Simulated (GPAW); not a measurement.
# A GW run on WSe2 (P6_3/mmc) in GPAW, with inputs changed

Aim: change inputs of a GW run on WSe2 (P6_3/mmc) and see what moves.

Method: PBE and many-body steps on it, plane waves, in GPAW 26.7.0.

The database entry behind the starting cell differs from later determinations by our own check (a about 0.2 % long), so it need not match the best structure at ambient conditions.

## 1. Starting point

It takes space group P6_3/mmc (No. 194, hexagonal). Conventional cell: a = 3.290 Å, b = 3.290 Å, c = 12.970 Å, α = 90.00°, β = 90.00°, γ = 120.00°. Nearest to W lie 6 Se at 2.53 Å. Se has 3 W at 2.53 Å nearest. Farther neighbours and most contacts between anions are not listed.

Coordinates:

```xyz
6
Lattice="3.2900 0.0000 0.0000 -1.6450 2.8492 0.0000 0.0000 0.0000 12.9700" Properties=species:S:1:pos:R:3 pbc="T T T"
W     0.0000    1.8995    3.2425
W     1.6450    0.9497    9.7275
Se    0.0000    1.8995    8.0544
Se    1.6450    0.9497    1.5694
Se    0.0000    1.8995   11.4006
Se    1.6450    0.9497    4.9156
```

The cell and positions come from the Crystallography Open Database and are kept as given unless a step says otherwise. Spin-orbit coupling is left out unless a step names it.

## 2. Base

This step: GPAW 26.7.0; G0W0 on PBE, plane waves, PAW.

G0W0 replaces the xc potential by the self-energy, built once from these orbitals. Only a window of levels is corrected, while the sums run over the empty bands that the input names.

Input file run.py:

```python
import json
import numpy as np
from gpaw.mpi import world
from gpaw.response.g0w0 import G0W0

gw = G0W0('full.gpw',
    filename='gw',
    kpts=[0, 2, 4],
    bands=(24, 28),
    ecut=100,
    nbands=276,
    integrate_gamma='WS',
    ppa=True)
gw.calculate()
res = {mode: {k: v for k, v in r.items() if k != 'sigma_eskwn'}
       for mode, r in gw.all_results.items()}

if world.rank == 0:
    with open('result.json', 'w') as f:
        json.dump(res, f, default=lambda x: x.tolist())
```

On the command line:

```bash
$ mpirun -n 4 gpaw python run.py
```

Numbers of over 12 decimals in the logs are rounded to 6 here.

Log:

```text
Using integrator: PointIntegrator
FrequencyGridDescriptor(from 0.000+0.000j to 0.000+27.211j eV, 2 points)
Nonperiodic BCs:  [False False False]
Using integrator: PointIntegrator
FrequencyGridDescriptor(from 0.000+0.000j to 0.000+27.211j eV, 2 points)
Nonperiodic BCs:  [False False False]
  ___  _ _ _
 |   || | | |
 | | || | | |
 |__ ||_____|
 |___|

BZ k-points: Symmetries present (total): 12

  [... matrices ...]
36 k-points: 6 x 6 x 1 Monkhorst-Pack grid + [1/12,1/12,0.000000]
7 k-points in the irreducible part of the Brillouin zone
       k-points in crystal coordinates                weights
   0:     0.00000000    0.00000000    0.00000000          1/36
   1:     0.16666667    0.00000000    0.00000000          6/36
   2:     0.33333333   -0.16666667    0.00000000          6/36
   3:     0.33333333    0.00000000    0.00000000          6/36
   4:     0.33333333    0.33333333    0.00000000          2/36
   5:     0.50000000    0.33333333    0.00000000         12/36
   6:     0.50000000    0.50000000    0.00000000          3/36

Distributing spins, k-points and bands (1 x 3 x 4) over 4 processes
Number of blocks: 1

Quasi particle states:
k-points (IBZ indices): [0, 2, 4]
Band range: (24, 28)
  [... matrices ...]
Computational parameters:
Plane wave cut-off: 100 eV
Number of bands: 276
Coulomb cutoff: None
Broadening: 0.1 eV

fxc modes: GW
Kernel: RPA
Using Godby-Needs plasmon-pole approximation:
  Fitting energy: i*E0, E0 = 1.000 Hartree
Summing all q:

Calculating screened Coulomb potential
No Coulomb truncation
FrequencyGridDescriptor(from 0.000+0.000j to 0.000+27.211j eV, 2 points)
Removing empty qpoint cache files...

Calculating chi0 body with:
    Ground state adapter containing:
    Number of spins: 1
    Number of kpoints: 36
    Number of irreducible kpoints: 7
    Number of completely occupied states: 26
    Number of partially occupied states: 26
    Occupied states memory: 8.2265625 M / cpu

    Linear response parametrization:
    q_c: [1.3877787807814457e-17, 1.3877787807814457e-17, 0.0]
    Number of frequency points: 2
    Planewave cutoff: 100.0
    Number of bands: 276
    Number of planewaves: 291
    Broadening (eta): 1e-06
    comm.size: 4
    kncomm.size: 4
    blockcomm.size: 1

    Memory estimate of potentially large arrays:
        chi0_wGG: 2.584259 M / cpu
Integrating chi0 body.

Symmetries of q_c:
    Direct symmetries (Uq -> q): 12
    Indirect symmetries (TUq -> q): 0
In total 12 allowed symmetries.

  [... matrices ...]
7 groups of equivalent kpoints. 80.555556% reduction.

Integral kind: response function
Integrating chi0 head and wings.

Symmetries of q_c:
    Direct symmetries (Uq -> q): 12
    Indirect symmetries (TUq -> q): 0
In total 12 allowed symmetries.

  [... matrices ...]
7 groups of equivalent kpoints. 80.555556% reduction.

Integral kind: response function wings

Calculating chi0 body with:
    Ground state adapter containing:
    Number of spins: 1
    Number of kpoints: 36
    Number of irreducible kpoints: 7
    Number of completely occupied states: 26
    Number of partially occupied states: 26
[... the further q-points ...]

Results:
f:      Occupation numbers
eps:     KS-eigenvalues [eV]
vxc:     KS vxc [eV]
exx:     Exact exchange [eV]
sigma:   Self-energies [eV]
dsigma:  Self-energy derivatives
Z:       Renormalization factors
qp:      QP-energies [eV]

k-point 0 (0): (0.000, 0.000, 0.000)                GW
band       f     eps     vxc     exx   sigma  dsigma       Z      qp
                                                                   GW
  24   1.000   7.640 -15.898 -18.139   1.816  -0.252   0.798   7.300
  25   1.000   8.714 -18.769 -19.320   0.649  -0.267   0.789   8.791
  26   0.000  11.344 -18.203 -13.909  -3.609  -0.260   0.794  11.888
  27   0.000  11.344 -18.203 -13.909  -3.609  -0.260   0.794  11.888

k-point 1 (2): (0.333, -0.167, 0.000)                GW
band       f     eps     vxc     exx   sigma  dsigma       Z      qp
                                                                   GW
  24   1.000   7.563 -17.961 -19.279   1.292  -0.276   0.784   7.543
  25   1.000   7.603 -18.019 -19.358   1.306  -0.273   0.785   7.577
[...]
k-point 2 (4): (0.333, 0.333, 0.000)                GW
band       f     eps     vxc     exx   sigma  dsigma       Z      qp
                                                                   GW
[...]
25   1.000   8.504 -18.205 -18.716   0.569  -0.269   0.788   8.550
  26   0.000  10.028 -19.690 -15.623  -3.351  -0.273   0.786  10.591
  27   0.000  10.028 -19.690 -15.623  -3.351  -0.273   0.786  10.591
```

Wall time 2.8 min (4 MPI ranks of Arm Neoverse V1, shared host); peak memory 1.8 GiB.

This step gave:

```yaml
g0w0_gap_on_the_points_computed: 1.252 eV
least_direct_g0w0_gap_on_the_computed_points: 2.041 eV
z_at_the_valence_top: 0.7890
z_at_the_conduction_bottom: 0.7964
starting_gap_on_the_mesh: 0.9662 eV
k_of_the_valence_top: 0, 0, 0
k_of_the_conduction_bottom: 0.3333, -0.1667, 0
```

The gap on the mesh goes from 0.97 eV to 1.25 eV, a correction of +0.29 eV.

## 3. Low response cutoff

run.py: that of step 2 with these lines changed.

```diff
@@ -9,3 +9,3 @@
     bands=(24, 28),
-    ecut=100,
+    ecut=20,
     nbands=276,
```

On the command line:

```bash
$ mpirun -n 4 gpaw python run.py
```

Log:

```text
Using integrator: PointIntegrator
FrequencyGridDescriptor(from 0.000+0.000j to 0.000+27.211j eV, 2 points)
Nonperiodic BCs:  [False False False]
Using integrator: PointIntegrator
FrequencyGridDescriptor(from 0.000+0.000j to 0.000+27.211j eV, 2 points)
Nonperiodic BCs:  [False False False]
  ___  _ _ _
 |   || | | |
 | | || | | |
 |__ ||_____|
 |___|

BZ k-points: Symmetries present (total): 12

  [... matrices ...]
36 k-points: 6 x 6 x 1 Monkhorst-Pack grid + [1/12,1/12,0.000000]
7 k-points in the irreducible part of the Brillouin zone
       k-points in crystal coordinates                weights
   0:     0.00000000    0.00000000    0.00000000          1/36
   1:     0.16666667    0.00000000    0.00000000          6/36
   2:     0.33333333   -0.16666667    0.00000000          6/36
   3:     0.33333333    0.00000000    0.00000000          6/36
   4:     0.33333333    0.33333333    0.00000000          2/36
   5:     0.50000000    0.33333333    0.00000000         12/36
   6:     0.50000000    0.50000000    0.00000000          3/36

Distributing spins, k-points and bands (1 x 3 x 4) over 4 processes
Number of blocks: 1

Quasi particle states:
k-points (IBZ indices): [0, 2, 4]
Band range: (24, 28)
  [... matrices ...]
Computational parameters:
Plane wave cut-off: 20 eV
Number of bands: 276
Coulomb cutoff: None
Broadening: 0.1 eV

fxc modes: GW
Kernel: RPA
Using Godby-Needs plasmon-pole approximation:
  Fitting energy: i*E0, E0 = 1.000 Hartree
Summing all q:

Calculating screened Coulomb potential
No Coulomb truncation
FrequencyGridDescriptor(from 0.000+0.000j to 0.000+27.211j eV, 2 points)
Removing empty qpoint cache files...

Calculating chi0 body with:
    Ground state adapter containing:
    Number of spins: 1
    Number of kpoints: 36
[...]
comm.size: 4
    kncomm.size: 4
    blockcomm.size: 1

    Memory estimate of potentially large arrays:
        chi0_wGG: 0.022247 M / cpu
Integrating chi0 body.

Symmetries of q_c:
    Direct symmetries (Uq -> q): 12
    Indirect symmetries (TUq -> q): 0
In total 12 allowed symmetries.

  [... matrices ...]
7 groups of equivalent kpoints. 80.555556% reduction.

Integral kind: response function
Integrating chi0 head and wings.

Symmetries of q_c:
    Direct symmetries (Uq -> q): 12
    Indirect symmetries (TUq -> q): 0
In total 12 allowed symmetries.

  [... matrices ...]
7 groups of equivalent kpoints. 80.555556% reduction.

Integral kind: response function wings

Calculating chi0 body with:
    Ground state adapter containing:
    Number of spins: 1
    Number of kpoints: 36
    Number of irreducible kpoints: 7
    Number of completely occupied states: 26
    Number of partially occupied states: 26
[... the further q-points ...]

Results:
f:      Occupation numbers
eps:     KS-eigenvalues [eV]
vxc:     KS vxc [eV]
exx:     Exact exchange [eV]
sigma:   Self-energies [eV]
dsigma:  Self-energy derivatives
Z:       Renormalization factors
qp:      QP-energies [eV]

k-point 0 (0): (0.000, 0.000, 0.000)                GW
band       f     eps     vxc     exx   sigma  dsigma       Z      qp
                                                                   GW
  24   1.000   7.640 -15.898 -18.139   2.391  -0.223   0.818   7.763
  25   1.000   8.714 -18.769 -19.320   1.176  -0.238   0.808   9.219
  26   0.000  11.344 -18.203 -13.909  -3.137  -0.228   0.814  12.286
[...]
k-point 1 (2): (0.333, -0.167, 0.000)                GW
band       f     eps     vxc     exx   sigma  dsigma       Z      qp
                                                                   GW
[...]
k-point 2 (4): (0.333, 0.333, 0.000)                GW
band       f     eps     vxc     exx   sigma  dsigma       Z      qp
                                                                   GW
[...]
26   0.000  10.028 -19.690 -15.623  -2.900  -0.242   0.805  10.968
  27   0.000  10.028 -19.690 -15.623  -2.900  -0.242   0.805  10.968
```

Run time: 1.7 min. Hardware: 4 MPI ranks; peak memory 1.6 GiB; 6.9 min of CPU time.

This step gave:

| Property | Result |
| --- | --- |
| G0W0 gap on the points computed | 1.122 eV |
| least direct G0W0 gap on the computed points | 1.992 eV |
| Z at the valence top | 0.8081 |
| Z at the conduction bottom | 0.8135 |
| starting gap on the mesh | 0.9662 eV |
| k of the valence top | 0, 0, 0 |
| k of the conduction bottom | 0.3333, -0.1667, 0 |

## 4. Fit frequency of the plasmon pole

run.py: that of step 3 with these lines changed.

```diff
@@ -9,6 +9,7 @@
     bands=(24, 28),
-    ecut=20,
+    ecut=100,
     nbands=276,
     integrate_gamma='WS',
-    ppa=True)
+    ppa=True,
+    E0=10.0)
 gw.calculate()
```

On the command line:

```bash
$ mpirun -n 4 gpaw python run.py
```

Log:

```text
Using integrator: PointIntegrator
FrequencyGridDescriptor(from 0.000+0.000j to 0.000+10.000j eV, 2 points)
Nonperiodic BCs:  [False False False]
Using integrator: PointIntegrator
FrequencyGridDescriptor(from 0.000+0.000j to 0.000+10.000j eV, 2 points)
Nonperiodic BCs:  [False False False]
  ___  _ _ _
 |   || | | |
 | | || | | |
 |__ ||_____|
 |___|

BZ k-points: Symmetries present (total): 12

  [... matrices ...]
36 k-points: 6 x 6 x 1 Monkhorst-Pack grid + [1/12,1/12,0.000000]
7 k-points in the irreducible part of the Brillouin zone
[...]
26   0.000  11.344 -18.203 -13.909  -3.500  -0.302   0.768  11.954
[...]
k-point 1 (2): (0.333, -0.167, 0.000)                GW
band       f     eps     vxc     exx   sigma  dsigma       Z      qp
                                                                   GW
[...]
k-point 2 (4): (0.333, 0.333, 0.000)                GW
band       f     eps     vxc     exx   sigma  dsigma       Z      qp
                                                                   GW
[...]
26   0.000  10.028 -19.690 -15.623  -3.217  -0.325   0.755  10.670
  27   0.000  10.028 -19.690 -15.623  -3.217  -0.325   0.755  10.670
```

The job ended after 2.8 min (4 MPI ranks; peak memory 1.8 GiB; 11 min of CPU time).

This step gave:

```
G0W0 gap on the points computed              : 1.230 eV
least direct G0W0 gap on the computed points : 1.986 eV
starting gap on the mesh                     : 0.9662 eV
k of the valence top                         : 0, 0, 0
k of the conduction bottom                   : 0.3333, -0.1667, 0
```

Against G0W0 in GPAW (6×6×1 mesh, 276 bands, screening to 100 eV, Godby-Needs plasmon pole), the gap moves by −0.022 eV.

## 5. Treatment of q = 0

run.py: that of step 4 with these lines changed.

```diff
@@ -11,5 +11,4 @@
     nbands=276,
-    integrate_gamma='WS',
-    ppa=True,
-    E0=10.0)
+    integrate_gamma='1BZ',
+    ppa=True)
 gw.calculate()
```

On the command line:

```bash
$ mpirun -n 4 gpaw python run.py
```

Log:

```text
Using integrator: PointIntegrator
FrequencyGridDescriptor(from 0.000+0.000j to 0.000+27.211j eV, 2 points)
Nonperiodic BCs:  [False False False]
Using integrator: PointIntegrator
FrequencyGridDescriptor(from 0.000+0.000j to 0.000+27.211j eV, 2 points)
Nonperiodic BCs:  [False False False]
  ___  _ _ _
 |   || | | |
 | | || | | |
 |__ ||_____|
 |___|

BZ k-points: Symmetries present (total): 12

  [... matrices ...]
36 k-points: 6 x 6 x 1 Monkhorst-Pack grid + [1/12,1/12,0.000000]
7 k-points in the irreducible part of the Brillouin zone
[...]
26   0.000  11.344 -18.203 -13.909  -3.524  -0.256   0.796  11.957
[...]
k-point 1 (2): (0.333, -0.167, 0.000)                GW
band       f     eps     vxc     exx   sigma  dsigma       Z      qp
                                                                   GW
[...]
k-point 2 (4): (0.333, 0.333, 0.000)                GW
band       f     eps     vxc     exx   sigma  dsigma       Z      qp
                                                                   GW
[...]
26   0.000  10.028 -19.690 -15.623  -3.273  -0.270   0.787  10.653
  27   0.000  10.028 -19.690 -15.623  -3.273  -0.270   0.787  10.653
```

It took 5.6 min on 4 MPI ranks; peak memory 1.8 GiB; 22 min of CPU time.

This step gave:

```yaml
g0w0_gap_on_the_points_computed: 1.391 eV
least_direct_g0w0_gap_on_the_computed_points: 2.176 eV
starting_gap_on_the_mesh: 0.9662 eV
k_of_the_valence_top: 0, 0, 0
k_of_the_conduction_bottom: 0.3333, -0.1667, 0
```

Against G0W0 in GPAW (6×6×1 mesh, 276 bands, screening to 100 eV, Godby-Needs plasmon pole), the gap moves by +0.139 eV.

## 6. Unknown treatment of q = 0

run.py: that of step 5 with these lines changed.

```diff
@@ -11,3 +11,3 @@
     nbands=276,
-    integrate_gamma='1BZ',
+    integrate_gamma='analytic',
     ppa=True)
```

On the command line:

```bash
$ mpirun -n 4 gpaw python run.py
```

Log:

```text

--- the script ended with ---
KeyError: 'analytic'
```

It took 12 s on 4 MPI ranks; peak memory 0.48 GiB.

The run stopped with an error after 12 s.

The fault put into this input: unknown treatment of q = 0.

## 7. No empty band in the sums

run.py: that of step 6 with these lines changed.

```diff
@@ -10,4 +10,4 @@
     ecut=100,
-    nbands=276,
-    integrate_gamma='analytic',
+    nbands=26,
+    integrate_gamma='WS',
     ppa=True)
```

On the command line:

```bash
$ mpirun -n 4 gpaw python run.py
```

Log:

```text
Using integrator: PointIntegrator
FrequencyGridDescriptor(from 0.000+0.000j to 0.000+27.211j eV, 2 points)
Nonperiodic BCs:  [False False False]
Using integrator: PointIntegrator
FrequencyGridDescriptor(from 0.000+0.000j to 0.000+27.211j eV, 2 points)
Nonperiodic BCs:  [False False False]
  ___  _ _ _
 |   || | | |
 | | || | | |
 |__ ||_____|
 |___|

BZ k-points: Symmetries present (total): 12

  [... matrices ...]
36 k-points: 6 x 6 x 1 Monkhorst-Pack grid + [1/12,1/12,0.000000]
7 k-points in the irreducible part of the Brillouin zone
       k-points in crystal coordinates                weights
   0:     0.00000000    0.00000000    0.00000000          1/36
   1:     0.16666667    0.00000000    0.00000000          6/36
   2:     0.33333333   -0.16666667    0.00000000          6/36
   3:     0.33333333    0.00000000    0.00000000          6/36
   4:     0.33333333    0.33333333    0.00000000          2/36
   5:     0.50000000    0.33333333    0.00000000         12/36
   6:     0.50000000    0.50000000    0.00000000          3/36

Distributing spins, k-points and bands (1 x 3 x 4) over 4 processes
Number of blocks: 1

Quasi particle states:
k-points (IBZ indices): [0, 2, 4]
Band range: (24, 28)
  [... matrices ...]
Computational parameters:
Plane wave cut-off: 100 eV
Number of bands: 26
Coulomb cutoff: None
Broadening: 0.1 eV

fxc modes: GW
Kernel: RPA
Using Godby-Needs plasmon-pole approximation:
  Fitting energy: i*E0, E0 = 1.000 Hartree
Summing all q:

Calculating screened Coulomb potential
No Coulomb truncation
FrequencyGridDescriptor(from 0.000+0.000j to 0.000+27.211j eV, 2 points)
Removing empty qpoint cache files...

Calculating chi0 body with:
    Ground state adapter containing:
    Number of spins: 1
    Number of kpoints: 36
[...]
comm.size: 4
    kncomm.size: 4
    blockcomm.size: 1

    Memory estimate of potentially large arrays:
        chi0_wGG: 2.584259 M / cpu
Integrating chi0 body.

Symmetries of q_c:
    Direct symmetries (Uq -> q): 12
    Indirect symmetries (TUq -> q): 0
In total 12 allowed symmetries.

  [... matrices ...]
7 groups of equivalent kpoints. 80.555556% reduction.

Integral kind: response function
Integrating chi0 head and wings.

Symmetries of q_c:
    Direct symmetries (Uq -> q): 12
    Indirect symmetries (TUq -> q): 0
In total 12 allowed symmetries.

  [... matrices ...]
7 groups of equivalent kpoints. 80.555556% reduction.

Integral kind: response function wings

Calculating chi0 body with:
    Ground state adapter containing:
    Number of spins: 1
    Number of kpoints: 36
    Number of irreducible kpoints: 7
    Number of completely occupied states: 26
    Number of partially occupied states: 26
[... the further q-points ...]

Results:
f:      Occupation numbers
eps:     KS-eigenvalues [eV]
vxc:     KS vxc [eV]
exx:     Exact exchange [eV]
sigma:   Self-energies [eV]
dsigma:  Self-energy derivatives
Z:       Renormalization factors
qp:      QP-energies [eV]

k-point 0 (0): (0.000, 0.000, 0.000)                GW
band       f     eps     vxc     exx   sigma  dsigma       Z      qp
                                                                   GW
  24   1.000   7.640 -15.898 -18.139     nan     nan     nan     nan
  25   1.000   8.714 -18.769 -19.320     nan     nan     nan     nan
  26   0.000  11.344 -18.203 -13.909     nan     nan     nan     nan
[...]
k-point 1 (2): (0.333, -0.167, 0.000)                GW
band       f     eps     vxc     exx   sigma  dsigma       Z      qp
                                                                   GW
[...]
k-point 2 (4): (0.333, 0.333, 0.000)                GW
band       f     eps     vxc     exx   sigma  dsigma       Z      qp
                                                                   GW
[...]
26   0.000  10.028 -19.690 -15.623     nan     nan     nan     nan
  27   0.000  10.028 -19.690 -15.623     nan     nan     nan     nan
```

It took 21 s on 4 MPI ranks; peak memory 1.6 GiB.

The run ended normally, though the input holds a fault or crude settings.

The fault put into this input: no empty band in the sums.

## 8. The runs together

Times are wall times on 4 MPI ranks of Arm Neoverse V1, shared host, good to a factor of about two.

```csv
run,mesh,bands,screening cutoff (eV),DFT gap (eV),gap on the mesh (eV),direct (eV),time
base,6×6×1,276,100,0.966,1.252,2.041,2.8 min
low response cutoff,6×6×1,276,20,0.966,1.122,1.992,1.7 min
fit frequency of the plasmon pole,6×6×1,276,100,0.966,1.230,1.986,2.8 min
treatment of q = 0,6×6×1,276,100,0.966,1.391,2.176,5.6 min
```

## 9. Summary of results

- base: 1.252 eV
- low response cutoff: 1.122 eV
- fit frequency of the plasmon pole: 1.230 eV
- treatment of q = 0: 1.391 eV
- known limits: not at the basis limit; no spin-orbit coupling; coarse k mesh

In words: Low response cutoff: −0.130 eV against base (keys changed: ecut_chi). Fit frequency of the plasmon pole: −0.022 eV against base (keys changed: E0). Treatment of q = 0: +0.139 eV against base (keys changed: integrate_gamma). Bands and cutoff are finite, so the gap is not at the basis limit. The miss can reach some tenths of an eV and take either sign; the mesh is an error of its own. These stock PAW sets were not made for GW; the filled d or f shell of Se and W lies in the frozen core, which bears on start and correction. In the G0W0 runs levels were corrected at 3 k points alone, so a gap called «on the mesh» is the least over those, and an edge elsewhere would be missed. The 6×6×1 mesh is coarse for this cell, which bears on the long-range parts of exchange and screening. The many-body steps are scalar-relativistic: spin-orbit coupling is not in them.

[Paths, hosts, dates, memory and timing lines, banners, echoed tables and standing remarks are left out of the program output.]

[Logs are printed without paths, hosts, clocks, repeated set-up lines and the standing remarks that a program may print on its own settings, such as how far it seeks lower states.]

[Runs of the session that timed out or met a known fault of the program may be left out.]

[Hosts, paths, dates, database ids (printed as entryN), source tags and the programs' standing remarks are cut or masked in the printed files.]
